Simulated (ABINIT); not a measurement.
**Rhodium (Fm-3m): phonons and their coupling to the electrons**

Aim: phonons of metallic Rhodium (Fm-3m) and how strongly they couple to the electrons.

Calculated with ABINIT 10.8.3; DFT PBEsol, scalar-relativistic, plane waves, PseudoDojo norm-conserving pseudopotentials.

Report form: the programs' logs are mostly left out.

The database entry behind the starting cell differs from later determinations by our own check (an axis about 0.2 % short against later determinations), so it need not match the best structure at ambient conditions.

**1. Set-up**

It takes space group Fm-3m (No. 225, cubic). Conventional cell: a = 3.796 Å, b = 3.796 Å, c = 3.796 Å, α = 90.00°, β = 90.00°, γ = 90.00°. Rh has 12 Rh at 2.68 Å nearest.

As a file:

```cif
data_structure
_symmetry_space_group_name_H-M 'P 1'
_symmetry_Int_Tables_number 1
_cell_length_a 2.6840
_cell_length_b 2.6840
_cell_length_c 2.6840
_cell_angle_alpha 60.000
_cell_angle_beta 60.000
_cell_angle_gamma 60.000
_cell_volume 13.67
loop_
_atom_site_label
_atom_site_type_symbol
_atom_site_fract_x
_atom_site_fract_y
_atom_site_fract_z
_atom_site_occupancy
Rh1 Rh 0.00000 0.00000 0.00000 1
```

**2. A probe with smearing**

A first run with smearing and empty bands tells whether the crystal has a gap, which decides between fixed occupations and smearing later on.

The input, probe.abi:

```
# ground state
tolvrs 1.0d-08
prtden 1
prtwf 1

# basis, mesh and filling
ecut 40.0
ngkpt 8 8 8
nshiftk 1
shiftk 0.0 0.0 0.0
istwfk *1
occopt 7
tsmear 0.005
nband 15
nstep 100
diemac 9.0
prtebands 0
prtgsr 0

# cell and atoms
acell 3*1.0 Angstrom
rprim 
    0.0 1.89785 1.89785
    1.89785 0.0 1.89785
    1.89785 1.89785 0.0
ntypat 1
znucl 45
natom 1
typat 1
xred 
    0.0 0.0 0.0
pp_dirpath "./pseudo"
pseudos "Rh.upf"
```

Command:

```console
$ OMP_NUM_THREADS=1 mpirun -n 4 abinit probe.abi > probe.log
```

Run time: 5.2 s. Hardware: 4 MPI ranks of Arm Neoverse V1, shared host; 21 s of CPU time.

This step gave:

```
volume per atom   : 13.67 Å³
pressure          : -3.325 GPa
gap on the k-mesh : 0 eV
```

No gap opens on this mesh, so smearing is kept; the printed pressure holds the stress of the finite basis too.

**3. Relaxation**

The harmonic expansion needs vanishing forces, and a free crystal bears no stress, so cell and atoms are brought to rest. Stress is more sensitive to the basis than forces are: the last 3 Ha under the cutoff are smoothed with ecutsm, and the cutoff is raised above that of the later runs.

The input, relax.abi:

```
# relaxation
ionmov 2
optcell 2
dilatmx 1.08
ntime 40
tolmxf 1.0d-05
tolvrs 1.0d-14
prtwf 0
prtden 0
chksymtnons 0

# basis, mesh and filling
ecut 49.0
ecutsm 3.0
ngkpt 12 12 12
nshiftk 1
shiftk 0.0 0.0 0.0
istwfk *1
occopt 7
tsmear 0.01
nband 15
nstep 100
diemac 1000000.0
prtebands 0
prtgsr 0

# cell and atoms
acell 3*1.0 Angstrom
rprim 
    0.0 1.89785 1.89785
    1.89785 0.0 1.89785
    1.89785 1.89785 0.0
ntypat 1
znucl 45
natom 1
typat 1
xred 
    0.0 0.0 0.0
pp_dirpath "./pseudo"
pseudos "Rh.upf"
```

Command:

```console
$ OMP_NUM_THREADS=1 mpirun -n 4 abinit relax.abi > relax.log
```

Wall time 52 s (4 MPI ranks).

The steps of the relaxation:

```csv
step,energy less that of the first step (eV),largest force (eV/Å),volume (Å³)
1,0.0000,0.0000,13.67
2,-0.0012,0.0000,13.55
3,-0.0012,0.0000,13.54
4,-0.0012,0.0000,13.54
```

```csv
"conventional cell, symmetrised",before,after,change
a (Å),3.796,3.783,-0.3 %
b (Å),3.796,3.783,-0.3 %
c (Å),3.796,3.783,-0.3 %
volume (Å³/atom),13.67,13.54,-1.0 %
```

Final coordinates:

```cif
data_structure
_symmetry_space_group_name_H-M 'P 1'
_symmetry_Int_Tables_number 1
_cell_length_a 2.6752
_cell_length_b 2.6752
_cell_length_c 2.6752
_cell_angle_alpha 60.000
_cell_angle_beta 60.000
_cell_angle_gamma 60.000
_cell_volume 13.54
loop_
_atom_site_label
_atom_site_type_symbol
_atom_site_fract_x
_atom_site_fract_y
_atom_site_fract_z
_atom_site_occupancy
Rh1 Rh 0.00000 0.00000 0.00000 1
```

Numbers from this step:

| Item | Value |
| --- | --- |
| volume per atom | 13.54 Å³ |
| pressure | -1.32e-5 GPa |

The volume changes by -1.0 % in this run and stands -1.0 % from the first cell.

**4. Self-consistent run for the response**

First-order wavefunctions inherit every error of the ground state, hence the very tight tolvrs. Smearing stays on, as the first look found no gap above 0.3 eV.

The input, gs.abi:

```
# ground state
tolvrs 1.0d-16
prtden 1
prtwf 1

# basis, mesh and filling
ecut 40.0
ngkpt 12 12 12
nshiftk 1
shiftk 0.0 0.0 0.0
istwfk *1
occopt 7
tsmear 0.01
nband 15
nstep 100
diemac 1000000.0
prtebands 0
prtgsr 0

# cell and atoms
acell 3*1.0 Angstrom
rprim 
    0.0 1.891626812 1.891626812
    1.891626812 0.0 1.891626812
    1.891626812 1.891626812 0.0
ntypat 1
znucl 45
natom 1
typat 1
xred 
    0.0 0.0 0.0
pp_dirpath "./pseudo"
pseudos "Rh.upf"
```

Command:

```console
$ OMP_NUM_THREADS=1 mpirun -n 4 abinit gs.abi > gs.log
```

Elapsed: 13 s, on 4 MPI ranks.

Read from the output:

```yaml
pressure: -1.236 GPa
```

The cell stands at -1.2 GPa: the relaxation ran with a smoothed and higher cutoff, and the difference is a stress of the finite basis.

**5. Zone-centre response**

At q = 0 one unit cell holds all displacements. The response is solved for single atoms along the cell's directions, and symmetry skips those that follow from others. The crystal is treated as a metal, which screens a static field, so no field response is asked.

The input, dfpt_gamma.abi:

```

# common to the responses
getwfk_filepath "gso_WFK"
kptopt 2
nqpt 1
qpt 0.0 0.0 0.0
asr 0
chneut 0

# displacements
rfphon 1
rfatpol 1 1
rfdir 1 1 1
tolvrs 1.0d-10
prtwf 0
prtpot 1

# basis, mesh and filling
ecut 40.0
ngkpt 12 12 12
nshiftk 1
shiftk 0.0 0.0 0.0
istwfk *1
occopt 7
tsmear 0.01
nband 15
nstep 100
diemac 1000000.0
prtebands 0
prtgsr 0

# cell and atoms
acell 3*1.0 Angstrom
rprim 
    0.0 1.891626812 1.891626812
    1.891626812 0.0 1.891626812
    1.891626812 1.891626812 0.0
ntypat 1
znucl 45
natom 1
typat 1
xred 
    0.0 0.0 0.0
pp_dirpath "./pseudo"
pseudos "Rh.upf"
```

Command:

```console
$ OMP_NUM_THREADS=1 mpirun -n 4 abinit dfpt_gamma.abi > dfpt_gamma.log
```

The job ended after 40 s (4 MPI ranks).

With one atom there are acoustic modes alone, which should vanish; they come out at 0.95 cm⁻¹ in size, the error that the sum rule removes later.

**6. Phonons on a q mesh**

Linear response treats each wavevector of the 4×4×4 mesh in the unit cell; the first-order potentials are kept for the electron-phonon matrix elements.

The input, dfpt_q.abi:

```
ndtset 7

# wavevectors
qpt1 0.25 0.0 0.0
qpt2 0.5 0.0 0.0
qpt3 0.25 0.25 0.0
qpt4 0.5 0.25 0.0
qpt5 -0.25 0.25 0.0
qpt6 0.5 0.5 0.0
qpt7 -0.25 0.5 0.25

# displacements
getwfk_filepath "gso_WFK"
getwfq_filepath "gso_WFK"
kptopt 3
nqpt 1
rfphon 1
rfatpol 1 1
rfdir 1 1 1
tolvrs 1.0d-10
prtwf 0
prtpot 1

# basis, mesh and filling
ecut 40.0
ngkpt 12 12 12
nshiftk 1
shiftk 0.0 0.0 0.0
istwfk *1
occopt 7
tsmear 0.01
nband 15
nstep 100
diemac 1000000.0
prtebands 0
prtgsr 0

# cell and atoms
acell 3*1.0 Angstrom
rprim 
    0.0 1.891626812 1.891626812
    1.891626812 0.0 1.891626812
    1.891626812 1.891626812 0.0
ntypat 1
znucl 45
natom 1
typat 1
xred 
    0.0 0.0 0.0
pp_dirpath "./pseudo"
pseudos "Rh.upf"
```

Command:

```console
$ OMP_NUM_THREADS=1 mpirun -n 4 abinit dfpt_q.abi > dfpt_q.log
```

Elapsed: 55 min, on 4 MPI ranks.

Read from the output:

- lowest mode on the q mesh (acoustic ones at the zone centre apart): 102.3 cm⁻¹

Frequencies (cm⁻¹) before the sum rule at the irreducible wavevectors but Γ, which is solved apart; negative means imaginary. Frequencies by wavevector:

```csv
q (fractions),star,mode 1,mode 2,mode 3
0.25 0 0,8,102.3,102.3,203.8
0.5 0 0,4,143.4,143.4,249.3
0.25 0.25 0,6,139.6,139.6,212.9
0.5 0.25 0,24,168.2,184.3,232.8
-0.25 0.25 0,12,144.8,175.7,230.8
0.5 0.5 0,3,190.4,190.4,240.3
-0.25 0.5 0.25,6,191.1,209.3,209.3
```

**7. Interpolated phonon bands**

anaddb transforms the dynamical matrices to force constants and back along the path; points of the mesh come back as solved, but for the sum rule and, in polar crystals, the LO-TO term at Γ; the rest is interpolation.

The input, anaddb.abi:

```
ddb_filepath "all_DDB"
output_file "anaddb.abo"
outdata_prefix "anaddb"
ifcflag 1
ngqpt 4 4 4
nqshft 1
q1shft 0.0 0.0 0.0
asr 1
chneut 0
dipdip 0
dipquad 0
quadquad 0
enunit 0
eivec 0
nph1l 62
qph1l 
    0.0 0.0 0.0 1.0
    0.05 0.0 0.05 1.0
    0.1 0.0 0.1 1.0
    0.15 0.0 0.15 1.0
    0.2 0.0 0.2 1.0
    0.25 0.0 0.25 1.0
    0.3 0.0 0.3 1.0
    0.35 0.0 0.35 1.0
    0.4 0.0 0.4 1.0
    0.45 0.0 0.45 1.0
    0.5 0.0 0.5 1.0
    0.5125 0.025 0.5125 1.0
    0.525 0.05 0.525 1.0
    0.5375 0.075 0.5375 1.0
    0.55 0.1 0.55 1.0
    0.5625 0.125 0.5625 1.0
    0.575 0.15 0.575 1.0
    0.5875 0.175 0.5875 1.0
    0.6 0.2 0.6 1.0
    0.6125 0.225 0.6125 1.0
    0.625 0.25 0.625 1.0
    0.375 0.375 0.75 1.0
    0.3375 0.3375 0.675 1.0
    0.3 0.3 0.6 1.0
    0.2625 0.2625 0.525 1.0
    0.225 0.225 0.45 1.0
    0.1875 0.1875 0.375 1.0
    0.15 0.15 0.3 1.0
    0.1125 0.1125 0.225 1.0
    0.075 0.075 0.15 1.0
    0.0375 0.0375 0.075 1.0
    0.0 0.0 0.0 1.0
    0.05 0.05 0.05 1.0
    0.1 0.1 0.1 1.0
    0.15 0.15 0.15 1.0
    0.2 0.2 0.2 1.0
    0.25 0.25 0.25 1.0
    0.3 0.3 0.3 1.0
    0.35 0.35 0.35 1.0
    0.4 0.4 0.4 1.0
    0.45 0.45 0.45 1.0
    0.5 0.5 0.5 1.0
    0.5 0.475 0.525 1.0
    0.5 0.45 0.55 1.0
    0.5 0.425 0.575 1.0
    0.5 0.4 0.6 1.0
    0.5 0.375 0.625 1.0
    0.5 0.35 0.65 1.0
    0.5 0.325 0.675 1.0
    0.5 0.3 0.7 1.0
    0.5 0.275 0.725 1.0
    0.5 0.25 0.75 1.0
    0.5 0.225 0.725 1.0
    0.5 0.2 0.7 1.0
    0.5 0.175 0.675 1.0
    0.5 0.15 0.65 1.0
    0.5 0.125 0.625 1.0
    0.5 0.1 0.6 1.0
    0.5 0.075 0.575 1.0
    0.5 0.05 0.55 1.0
    0.5 0.025 0.525 1.0
    0.5 0.0 0.5 1.0
```

The input, mrgddb.in:

```
all_DDB
merged
8
dfpt_gammao_DDB
dfpt_qo_DS1_DDB
dfpt_qo_DS2_DDB
dfpt_qo_DS3_DDB
dfpt_qo_DS4_DDB
dfpt_qo_DS5_DDB
dfpt_qo_DS6_DDB
dfpt_qo_DS7_DDB
```

Command:

```console
$ mrgddb < mrgddb.in > mrgddb.log
$ OMP_NUM_THREADS=1 anaddb anaddb.abi > anaddb.log
```

Elapsed: 0.52 s, on 1 thread.

This step gave:

* lowest frequency on the path: 0 cm⁻¹

Anaddb. Phonon branches along the path, in cm⁻¹:

```csv
point,branch 1,branch 2,branch 3
Γ,0,0,0
halfway,140,140,213
X,190,190,240
halfway,187,195,235
U,178,207,220
jump to K,178,207,220
halfway,118,144,219
Γ,0,0,0
halfway,102,102,204
L,143,143,249
halfway,163,183,233
W,191,209,209
halfway,190,194,230
X,190,190,240
```

All branches are real along the path.

**8. Sums over the zone**

Sums over the zone need many more wavevectors than were solved, so the interpolation is sampled on a dense mesh.

The input, anaddb.abi:

```
ddb_filepath "all_DDB"
output_file "anaddb.abo"
outdata_prefix "anaddb"
ifcflag 1
ngqpt 4 4 4
nqshft 1
q1shft 0.0 0.0 0.0
asr 1
chneut 0
dipdip 0
dipquad 0
quadquad 0
prtdos 2
ng2qpt 21 21 21
dosdeltae 4.5563e-06
ntemper 11
temperinc 100.0
tempermin 0.0
```

Command:

```console
$ OMP_NUM_THREADS=1 anaddb anaddb.abi > anaddb.log
```

Run time: 0.71 s. Hardware: 1 thread.

Numbers from this step:

| Quantity | Value |
| --- | --- |
| share of modes beyond 3i cm⁻¹ on the dense interpolated mesh | 0 |
| zero-point energy per atom | 33.6 meV |
| heat capacity at 300 K | 23.37 J/(mol atoms K) |
| vibrational entropy at 300 K | 30.14 J/(mol atoms K) |

The phonon density of states has structure finer than the step of the table below, so its rows give means over 10 cm⁻¹, whole bins alone (the curve runs from -30 to 278 cm⁻¹). Peaks (cm⁻¹: height): 188.0: 0.0320, 234.0: 0.0573.

Tetrahedra. Phonon density of states against wavenumber; means over each step:

wavenumber (cm⁻¹), phonon density of states (1/cm⁻¹/cell) and a bar:
```
        0     0.0000 
       10     0.0000 
       20     0.0001 
       30     0.0002 
       40     0.0004 
       50     0.0008 #
       60     0.0011 #
       70     0.0017 #
       80     0.0023 ##
       90     0.0031 ##
      100     0.0042 ###
      110     0.0056 ####
      120     0.0076 #####
      130     0.0106 #######
      140     0.0164 ###########
      150     0.0236 ################
      160     0.0259 ##################
      170     0.0281 ####################
      180     0.0302 #####################
      190     0.0264 ##################
      200     0.0175 ############
      210     0.0075 #####
      220     0.0173 ############
      230     0.0432 ##############################
      240     0.0237 ################
      250     0.0022 ##
      260     0.0000
```

Harmonic thermodynamic functions per atom, summed over the density of states scaled to three modes an atom; melting is ignored. Thermodynamic functions:

```csv
T (K),F_vib (meV/atom),S (J/mol-atom/K),C_V (J/mol-atom/K)
0,33.6,0,0
50,33.42,1.5,4.647
100,31.05,8.089,14.65
200,15.62,20.98,21.6
300,-11.13,30.14,23.37
400,-46.06,36.97,24.04
500,-87.28,42.38,24.36
600,-133.6,46.83,24.54
700,-184.1,50.62,24.64
800,-238.3,53.92,24.71
900,-295.8,56.83,24.76
1000,-356,59.44,24.8
```

At 300 K the heat capacity has reached 94 % of the Dulong-Petit value.

**9. Levels on a dense mesh**

The coupling is a sum over pairs of states at the Fermi level and needs a much denser mesh than the density does.

The input, nscf.abi:

```
# bands on a dense mesh
iscf -2
getden_filepath "gso_DEN"
tolwfr 1.0d-16
nbdbuf 2
prtwf 1

# basis, mesh and filling
ecut 40.0
ngkpt 24 24 24
nshiftk 1
shiftk 0.0 0.0 0.0
istwfk *1
occopt 7
tsmear 0.01
nband 15
nstep 100
diemac 1000000.0
prtebands 0
prtgsr 0

# cell and atoms
acell 3*1.0 Angstrom
rprim 
    0.0 1.891626812 1.891626812
    1.891626812 0.0 1.891626812
    1.891626812 1.891626812 0.0
ntypat 1
znucl 45
natom 1
typat 1
xred 
    0.0 0.0 0.0
pp_dirpath "./pseudo"
pseudos "Rh.upf"
```

Command:

```console
$ OMP_NUM_THREADS=1 mpirun -n 4 abinit nscf.abi > nscf.log
```

Run time: 40 s. Hardware: 4 MPI ranks; 2.7 min of CPU time.

**10. Electron-phonon sums**

The double-delta sum over the Fermi surface is done by tetrahedra, which need no width.

The input, eph.abi:

```
# electron-phonon driver
optdriver 7
eph_task 1
getwfk_filepath "nscfo_WFK"
getddb_filepath "all_DDB"
getdvdb_filepath "all_DVDB"
ddb_ngqpt 4 4 4
eph_intmeth 2
eph_fsewin 0.15
symdynmat 0
dipdip 0
dipquad 0
quadquad 0
ph_ngqpt 12 12 12
ph_nqshift 1
ph_qshift 0.0 0.0 0.0
ph_intmeth 1
ph_smear 3.0 meV
ph_ndivsm 8
ph_nqpath 3
ph_qpath 
    0.0 0.0 0.0
    0.5 0.0 0.5
    0.625 0.25 0.625
prtphdos 0

# basis, mesh and filling
ecut 40.0
ngkpt 24 24 24
nshiftk 1
shiftk 0.0 0.0 0.0
istwfk *1
occopt 7
tsmear 0.01
nband 15
nstep 100
diemac 1000000.0
prtebands 0
prtgsr 0

# cell and atoms
acell 3*1.0 Angstrom
rprim 
    0.0 1.891626812 1.891626812
    1.891626812 0.0 1.891626812
    1.891626812 1.891626812 0.0
ntypat 1
znucl 45
natom 1
typat 1
xred 
    0.0 0.0 0.0
pp_dirpath "./pseudo"
pseudos "Rh.upf"
```

Command:

```console
$ mrgdv merge all_DVDB dfpt_gammao_POT1 dfpt_qo_DS1_POT1 dfpt_qo_DS1_POT2 dfpt_qo_DS2_POT1 dfpt_qo_DS2_POT2 dfpt_qo_DS3_POT1 dfpt_qo_DS4_POT1 dfpt_qo_DS4_POT2 dfpt_qo_DS4_POT3 dfpt_qo_DS5_POT1 dfpt_qo_DS5_POT3 dfpt_qo_DS6_POT1 dfpt_qo_DS7_POT1 dfpt_qo_DS7_POT2
$ OMP_NUM_THREADS=1 mpirun -n 4 abinit eph.abi > eph.log
```

The job ended after 2.6 min (4 MPI ranks; 11 min of CPU time).

Numbers from this step:

```
electron-phonon coupling constant                   : 0.5246
density of states at the Fermi level                : 1.254 states/eV/cell
logarithmic mean frequency weighted by the coupling : 246.6 K
```

Couplings of single modes at the solved wavevectors; frequencies and widths converted from Hartree. Mode couplings:

```csv
q (fractions),mode,frequency (cm⁻¹),lambda,linewidth (GHz)
0.25 0 0,1,102.3,0.2422,37.14
0.25 0 0,2,102.3,0.2421,37.11
0.25 0 0,3,203.8,0.1178,71.65
0.5 0 0,1,143.4,0.1425,42.91
0.5 0 0,2,143.4,0.1425,42.92
0.5 0 0,3,249.3,0.0623,56.7
0.25 0.25 0,1,139.6,0.1402,40.01
0.25 0.25 0,2,139.6,0.1427,40.72
0.25 0.25 0,3,212.9,0.0475,31.5
0.5 0.25 0,1,168.2,0.1391,57.6
0.5 0.25 0,2,184.3,0.271,134.7
0.5 0.25 0,3,232.8,0.1093,86.72
-0.25 0.25 0,1,144.8,0.2806,86.1
-0.25 0.25 0,2,175.7,0.2647,119.7
-0.25 0.25 0,3,230.8,0.1621,126.4
0.5 0.5 0,1,190.4,0.0948,50.29
0.5 0.5 0,2,190.4,0.0948,50.29
0.5 0.5 0,3,240.3,0.4341,367.1
-0.25 0.5 0.25,1,191.1,0.1516,81.06
-0.25 0.5 0.25,2,209.3,0.1381,88.62
-0.25 0.5 0.25,3,209.3,0.1367,87.73
```

ω_log is not in the output file: it is worked out here from the mode couplings with the weights of the stars. The run also writes an interpolated α²F; it is smeared by 3 meV, which distorts soft spectra, and is not used here.

λ sums to 0.52 on the q mesh, where the acoustic modes at Γ count as zero; the strongest single coupling, 0.43, is that of mode 3 at q = (0.5 0.5 0) (the Gaussian sums give totals of 0.43 and 0.44).

**11. Coupling on the Fermi surface**

The same sum with Gaussians of 0.14 eV shows how far λ hangs on the way of summing.

eph.abi, as its differences from that of step 10:

```diff
@@ -7,3 +7,4 @@
 ddb_ngqpt 4 4 4
-eph_intmeth 2
+eph_intmeth 1
+eph_fsmear 0.005
 eph_fsewin 0.15
```

Command:

```console
$ OMP_NUM_THREADS=1 mpirun -n 4 abinit eph.abi > eph.log
```

Wall time 4.4 min (4 MPI ranks).

Read from the output:

| Quantity | Value |
| --- | --- |
| electron-phonon coupling constant | 0.4327 |
| logarithmic mean frequency weighted by the coupling | 247.8 K |

Couplings of single modes at the solved wavevectors; frequencies and widths converted from Hartree. Mode couplings:

```csv
q (fractions),mode,frequency (cm⁻¹),lambda,linewidth (GHz)
0.25 0 0,1,102.3,0.1781,27.31
0.25 0 0,2,102.3,0.1781,27.31
0.25 0 0,3,203.8,0.0823,50.07
0.5 0 0,1,143.4,0.1268,38.18
0.5 0 0,2,143.4,0.1268,38.18
0.5 0 0,3,249.3,0.062,56.42
0.25 0.25 0,1,139.6,0.1258,35.88
0.25 0.25 0,2,139.6,0.1258,35.88
0.25 0.25 0,3,212.9,0.0479,31.8
0.5 0.25 0,1,168.2,0.1288,53.34
0.5 0.25 0,2,184.3,0.2178,108.3
0.5 0.25 0,3,232.8,0.1018,80.73
-0.25 0.25 0,1,144.8,0.187,57.37
-0.25 0.25 0,2,175.7,0.2242,101.4
-0.25 0.25 0,3,230.8,0.0942,73.48
0.5 0.5 0,1,190.4,0.1842,97.77
0.5 0.5 0,2,190.4,0.1842,97.77
0.5 0.5 0,3,240.3,0.177,149.6
-0.25 0.5 0.25,1,191.1,0.1718,91.86
-0.25 0.5 0.25,2,209.3,0.1358,87.16
-0.25 0.5 0.25,3,209.3,0.1358,87.16
```

ω_log is not in the output file: it is worked out here from the mode couplings with the weights of the stars. The run also writes an interpolated α²F; it is smeared by 3 meV, which distorts soft spectra, and is not used here.

λ sums to 0.43 on the q mesh, where the acoustic modes at Γ count as zero, against 0.52 by tetrahedra; the strongest single coupling, 0.22, is that of mode 2 at q = (-0.25 0.25 0).

**12. Coupling on the Fermi surface**

The same sum with Gaussians of 0.27 eV shows how far λ hangs on the way of summing.

eph.abi, as its differences from that of step 11:

```diff
@@ -8,3 +8,3 @@
 eph_intmeth 1
-eph_fsmear 0.005
+eph_fsmear 0.01
 eph_fsewin 0.15
```

Wall time 4.4 min (4 MPI ranks).

Numbers from this step:

| Item | Value |
| --- | --- |
| electron-phonon coupling constant | 0.4436 |
| logarithmic mean frequency weighted by the coupling | 249.2 K |

Couplings of single modes at the solved wavevectors; frequencies and widths converted from Hartree. Mode couplings:

```csv
q (fractions),mode,frequency (cm⁻¹),lambda,linewidth (GHz)
0.25 0 0,1,102.3,0.1714,26.28
0.25 0 0,2,102.3,0.1714,26.28
0.25 0 0,3,203.8,0.0793,48.27
0.5 0 0,1,143.4,0.1519,45.75
0.5 0 0,2,143.4,0.1519,45.75
0.5 0 0,3,249.3,0.0822,74.84
0.25 0.25 0,1,139.6,0.1265,36.1
0.25 0.25 0,2,139.6,0.1265,36.1
0.25 0.25 0,3,212.9,0.055,36.47
0.5 0.25 0,1,168.2,0.1449,59.97
0.5 0.25 0,2,184.3,0.2137,106.2
0.5 0.25 0,3,232.8,0.1114,88.36
-0.25 0.25 0,1,144.8,0.1826,56.02
-0.25 0.25 0,2,175.7,0.1911,86.39
-0.25 0.25 0,3,230.8,0.0914,71.24
0.5 0.5 0,1,190.4,0.1806,95.87
0.5 0.5 0,2,190.4,0.1806,95.87
0.5 0.5 0,3,240.3,0.1449,122.5
-0.25 0.5 0.25,1,191.1,0.2059,110.1
-0.25 0.5 0.25,2,209.3,0.1673,107.4
-0.25 0.5 0.25,3,209.3,0.1673,107.4
```

ω_log is not in the output file: it is worked out here from the mode couplings with the weights of the stars. The run also writes an interpolated α²F; it is smeared by 3 meV, which distorts soft spectra, and is not used here.

λ sums to 0.44 on the q mesh, where the acoustic modes at Γ count as zero, against 0.52 by tetrahedra; the strongest single coupling, 0.21, is that of mode 2 at q = (0.5 0.25 0).

**13. The ways of summing compared**

On a dense enough mesh, tetrahedra and narrow Gaussians give the same coupling.

λ by way of summing:

```csv
Fermi-surface sums,lambda (q mesh),ω_log (K),CPU time (s)
tetrahedra,0.5246,246.6,631.7
Gaussian 0.005 Ha,0.4327,247.8,1065
Gaussian 0.01 Ha,0.4436,249.2,1066
```

An estimate of Tc was made after this but is left out: it hangs exponentially on λ, which these sums or this cell don't settle.

On the q mesh λ spans 0.43 to 0.52, the two Gaussian sums agreeing with each other and not with the tetrahedra, so it is not settled.

**14. Results**

```json
{
  "space group after relaxation": "Fm-3m",
  "volume per atom": "13.5 Å³",
  "q mesh": "4×4×4",
  "lowest mode on the q mesh (acoustic ones at the zone centre apart)": "102.3 cm⁻¹",
  "zero-point energy per atom": "33.6 meV",
  "heat capacity at 300 K": "23.4 J/(mol atoms K)",
  "vibrational entropy at 300 K": "30.1 J/(mol atoms K)",
  "electron-phonon coupling constant": "0.525",
  "logarithmic mean frequency weighted by the coupling": "246.6 K",
  "density of states at the Fermi level": "1.25 states/eV/cell",
  "imaginary modes on the q mesh": "none"
}
```

In words: These meshes don't fix the electron-phonon coupling of Rhodium (Fm-3m): λ on the q mesh runs from 0.43 to 0.52 with the way of summing. Rhodium (Fm-3m) is dynamically stable on the 4×4×4 mesh; its spectrum reaches 249 cm⁻¹. The base run prints -1.2 GPa, mostly the error of a finite basis; the relaxation, with a smoothed and higher cutoff, had brought the cell to rest. These are harmonic frequencies at zero temperature: anharmonic shifts and linewidths and thermal expansion are left out. In a metal the frequencies hang on the k mesh and the smearing, most of all near Kohn anomalies.

[Host names and launcher messages were left out of these logs when they were recorded.]

[Logs are printed without paths, hosts, clocks, repeated set-up lines and the standing remarks that a program may print on its own settings, such as how far it seeks lower states.]

[Hosts, paths, dates, database ids (printed as entryN), source tags and the programs' standing remarks are cut or masked in the printed files.]
